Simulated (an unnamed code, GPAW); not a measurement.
## AgAs3 (model structure): plasmons and their dispersion

What would EELS show for AgAs3 (model structure) at finite q? The cell was made here by substitution or stacking, whether or not such a phase is known. It was built so: All Au replaced by Ag and Sb replaced by As in the Im-3m structure of Sb3Au. The cell is first relaxed with the unnamed code.

Main program and level: GPAW 26.7.0; DFT, LDA, plane-wave PAW (GPAW data sets), scalar-relativistic, RPA, finite momentum transfer.

Most raw output is cut from this account.

### Step 1. Starting point

It takes space group Im-3m (No. 229, cubic). Conventional cell: a = 5.575 Å, b = 5.575 Å, c = 5.575 Å, α = 90.00°, β = 90.00°, γ = 90.00°. Nearest to Ag lie 6 As at 2.79 Å. Nearest to As lie 4 As at 2.79 Å and 2 Ag at 2.79 Å. All Au replaced by Ag and Sb replaced by As in the Im-3m structure of Sb3Au. Farther neighbours are not listed.

Structure file:

```cif
data_structure
_symmetry_space_group_name_H-M 'Im-3m'
_symmetry_Int_Tables_number 229
_cell_length_a 5.5753
_cell_length_b 5.5753
_cell_length_c 5.5753
_cell_angle_alpha 90.000
_cell_angle_beta 90.000
_cell_angle_gamma 90.000
_cell_volume 173.31
loop_
_atom_site_label
_atom_site_type_symbol
_atom_site_symmetry_multiplicity
_atom_site_Wyckoff_symbol
_atom_site_fract_x
_atom_site_fract_y
_atom_site_fract_z
_atom_site_occupancy
Ag1 Ag 2 a 0.00000 0.00000 0.00000 1
As1 As 6 b 0.00000 0.00000 0.50000 1
```

### Step 2. Relaxation

Spectra hang on bond lengths, so the cell is first brought to its minimum.

This step: DFT, LDA, plane-wave PAW, default files, scalar-relativistic, relaxation (unnamed code).

input.yaml reads:

```yaml
crystal:
  lattice:
    - [-2.7876745, 2.7876745, 2.7876745]
    - [2.7876745, -2.7876745, 2.7876745]
    - [2.7876745, 2.7876745, -2.7876745]
  atoms:
    - { symbol: Ag, position: [0.0, 0.0, 0.0] }
    - { symbol: As, position: [0.5, 0.5, 0.0] }
    - { symbol: As, position: [0.5, 0.0, 0.5] }
    - { symbol: As, position: [0.0, 0.5, 0.5] }
kpoints:
  mp_grid: { grid: [6, 6, 6] }
scf:
  occupations: { method: fermi_dirac, width: 0.05 }
hamiltonian:
  xc: lda
output:
  forces: true
  stress: true
relax:
  f_tol: 0.02
  max_steps: 50
  cell: {}
```

On the command line:

```bash
dft run input.yaml --threads 1 --pin off --max-ram 4096MiB --backend cpu --events-out ev --progress --plain --runs-dir out
```

Run time: 12 s. Hardware: 1 thread of Arm Neoverse V1, shared host; peak memory 0.36 GiB.

Step by step:

| step | energy less that of the first step (eV) | largest force component (eV/Å) | pressure (GPa) | volume (Å³) |
| --- | --- | --- | --- | --- |
| 1 | 0.0000 | 0.0000 | -11.02 | 86.65 |
| 2 | -0.5077 | 0.0000 | -0.82 | 74.59 |
| 3 | -0.5093 | 0.0000 | 0.29 | 73.76 |
| 4 | -0.5095 | 0.0000 | 0.00 | 73.98 |
| 5* | -0.5072 | 0.0000 | -0.01 | 73.98 |

Relaxation steps marked * repeat the geometry before them on a plane-wave basis chosen anew for their cell, so energy and pressure can jump there.

The run keeps the 48 symmetry operations that it works with, so distortions that break them were not tested.

| conventional cell, symmetrised | before | after | change |
| --- | --- | --- | --- |
| a (Å) | 5.575 | 5.289 | -5.1 % |
| b (Å) | 5.575 | 5.289 | -5.1 % |
| c (Å) | 5.575 | 5.289 | -5.1 % |
| volume (Å³/atom) | 21.66 | 18.49 | -14.6 % |

The relaxed structure:

```
Ag As
1.0
    -2.64449    2.64449    2.64449
     2.64449   -2.64449    2.64449
     2.64449    2.64449   -2.64449
Ag As
1 3
Cartesian
  0.0000 0.0000 0.0000
  0.0000 0.0000 2.6445
  0.0000 2.6445 0.0000
  2.6445 0.0000 0.0000
```

The relaxation ends with a pressure of -0.01 GPa.

### Step 3. Ground state

First the ground state: is it a metal or has it a gap?

This step: DFT, LDA, plane-wave PAW (GPAW data sets), scalar-relativistic, ground state (GPAW 26.7.0).

gs.py reads:

```python
from ase import Atoms
from ase.dft.bandgap import bandgap
from gpaw import GPAW, PW, FermiDirac

atoms = Atoms(['Ag', 'As', 'As', 'As'],
              cell=[[-2.644494724500, 2.644494724500, 2.644494724500],
                    [2.644494724500, -2.644494724500, 2.644494724500],
                    [2.644494724500, 2.644494724500, -2.644494724500]],
              scaled_positions=[[1.000000000000, 0.000000000000, 0.000000000000],
                                [0.500000000000, 0.500000000000, 0.000000000000],
                                [0.500000000000, 0.000000000000, 0.500000000000],
                                [0.000000000000, 0.500000000000, 0.500000000000]],
              pbc=[True, True, True])
atoms.calc = GPAW(mode=PW(450), xc='LDA', kpts={'size': (6, 6, 6), 'gamma': True},
                  occupations=FermiDirac(0.05), maxiter=150, txt='gs.txt')
print('energy (eV)', atoms.get_potential_energy())
print('Fermi level (eV)', atoms.calc.get_fermi_level())
print('valence electrons', atoms.calc.get_number_of_electrons())
print('gap (eV)', bandgap(atoms.calc, output=None)[0])
print('direct gap (eV)', bandgap(atoms.calc, direct=True, output=None)[0])
atoms.calc.write('gs.gpw')
```

On the command line:

```bash
OMP_NUM_THREADS=1 python gs.py
```

Read-outs, printed or worked out from the files:

* energy: -19.48 eV
* Fermi energy: 7.748 eV
* electrons: 32

There are states at the Fermi level within the smearing, so the occupations stay smeared.

### Step 4. Bands for the response

The response needs many more empty bands than the density does.

This step: DFT, LDA, plane-wave PAW (GPAW data sets), scalar-relativistic, bands at fixed density (GPAW 26.7.0).

nscf.py reads:

```python
from ase.dft.bandgap import bandgap
from gpaw import GPAW, FermiDirac

calc = GPAW('gs.gpw').fixed_density(kpts={'size': (12, 12, 12), 'gamma': True}, nbands=58, convergence={'bands': 52},
                                    occupations=FermiDirac(0.05), txt='nscf.txt')
print('gap (eV)', bandgap(calc, output=None)[0])
print('direct gap (eV)', bandgap(calc, direct=True, output=None)[0])
print('top band over the Fermi level (eV)', min(calc.get_eigenvalues(kpt=k)[51] for k in range(len(calc.get_ibz_k_points()))) - calc.get_fermi_level())
calc.write('full.gpw', mode='all')
```

On the command line:

```bash
OMP_NUM_THREADS=1 python nscf.py
```

### Step 5. Loss at finite momentum

At finite momentum transfer the loss function −Im 1/ε shows plasmons and single-particle transitions.

This step: DFT, LDA, plane-wave PAW (GPAW data sets), scalar-relativistic, RPA, finite momentum transfer (GPAW 26.7.0).

eels.py reads:

```python
import numpy as np
from gpaw.response.df import DielectricFunction

df = DielectricFunction('full.gpw', frequencies={'type': 'nonlinear', 'domega0': 0.03, 'omega2': 8},
                        ecut=50,
                        eta=0.05,
                        nbands=52,
                        txt='df.txt')
for i, q_c in enumerate([[0.0833333333, 0.0000000000, 0.0000000000], [0.1666666667, 0.0000000000, 0.0000000000], [0.3333333333, 0.0000000000, 0.0000000000], [0.5000000000, 0.0000000000, 0.0000000000]]):
    df.get_eels_spectrum(xc='RPA', q_c=np.array(q_c), filename=f'eels_{i}.csv')
```

On the command line:

```bash
OMP_NUM_THREADS=1 python eels.py
```

Numbers from this step:

- centre of weight of the strongest loss peak in the window: 20.15 eV

The momentum lies along (0.00, 0.71, 0.71); shown as far as the bands summed reach, 27 eV; sum at mesh points, not converged in k. The loss function −Im 1/ε(q,E) by energy loss; read off at these points:

| energy loss (eV) | q = 0.14 Å⁻¹ | q = 0.28 Å⁻¹ | q = 0.56 Å⁻¹ | q = 0.84 Å⁻¹ |
| --- | --- | --- | --- | --- |
| 0.0 | 0 | 0 | 0 | 0 |
| 1.0 | 0.00439 | 0.00807 | 0.0145 | 0.0200 |
| 2.0 | 0.0103 | 0.0142 | 0.0228 | 0.0269 |
| 3.0 | 0.0239 | 0.0197 | 0.0335 | 0.0455 |
| 4.0 | 0.0619 | 0.0505 | 0.0555 | 0.0526 |
| 5.0 | 0.111 | 0.0976 | 0.0569 | 0.0561 |
| 6.0 | 0.185 | 0.135 | 0.0761 | 0.0659 |
| 7.0 | 0.199 | 0.207 | 0.126 | 0.0945 |
| 8.0 | 0.240 | 0.211 | 0.227 | 0.110 |
| 9.0 | 0.276 | 0.248 | 0.282 | 0.244 |
| 10.0 | 0.336 | 0.321 | 0.297 | 0.274 |
| 11.0 | 0.445 | 0.406 | 0.358 | 0.352 |
| 12.0 | 0.548 | 0.492 | 0.394 | 0.440 |
| 13.0 | 0.519 | 0.530 | 0.511 | 0.420 |
| 14.0 | 0.679 | 0.700 | 0.600 | 0.440 |
| 15.0 | 0.927 | 0.881 | 0.779 | 0.564 |
| 16.0 | 1.21 | 1.18 | 1.02 | 0.706 |
| 17.0 | 1.68 | 1.52 | 1.10 | 0.821 |
| 18.0 | 2.06 | 1.81 | 1.31 | 0.971 |
| 18.9 | 2.26 | 2.12 | 1.59 | 1.11 |
| 19.0 | 2.23 | 2.11 | 1.59 | 1.13 |
| 20.0 | 2.07 | 2.03 | 1.77 | 1.33 |
| 20.8 | 2.57 | 2.58 | 2.49 | 1.69 |
| 21.0 | 2.41 | 2.44 | 2.45 | 1.82 |
| 21.5 | 2.23 | 2.36 | 2.53 | 1.93 |
| 22.0 | 2.10 | 2.22 | 2.37 | 2.12 |
| 22.3 | 1.95 | 2.05 | 2.25 | 2.33 |
| 23.0 | 1.65 | 1.70 | 2.07 | 2.27 |
| 24.0 | 1.33 | 1.43 | 1.69 | 1.96 |
| 25.0 | 1.13 | 1.22 | 1.41 | 1.63 |
| 26.0 | 1.00 | 1.05 | 1.08 | 1.34 |
| 27.0 | 0.972 | 0.930 | 0.902 | 1.06 |

The loss function −Im 1/ε(q,E) (q = 0.14 Å⁻¹) has its highest peak at 20.8 eV.

### Step 6. Summary of results

* centre of weight of the strongest loss peak in the window (loss at finite momentum, q = 0.14 per Å): 20.1 eV

In words: At q = 0.14 Å⁻¹ the loss function has distinct maxima near 17.2 eV, 18.9 eV and 20.8 eV. Loss at finite momentum: the centre of weight of the main loss peak, taken over the points above half height, moves from 20.1 eV at q = 0.14 Å⁻¹ to 22.8 eV at 0.84 Å⁻¹. Heights and fine structure depend on the k-mesh and the broadening typed. The window ends at 27 eV, and stronger loss can lie above it. 

[Machine, clock and banner lines and Python warnings are left out of the logs.]

[Logs are printed without paths, hosts, clocks, repeated set-up lines and the standing remarks that a program may print on its own settings, such as how far it seeks lower states.]

[Hosts, paths, dates, database ids (printed as entryN), source tags and the programs' standing remarks are cut or masked in the printed files.]
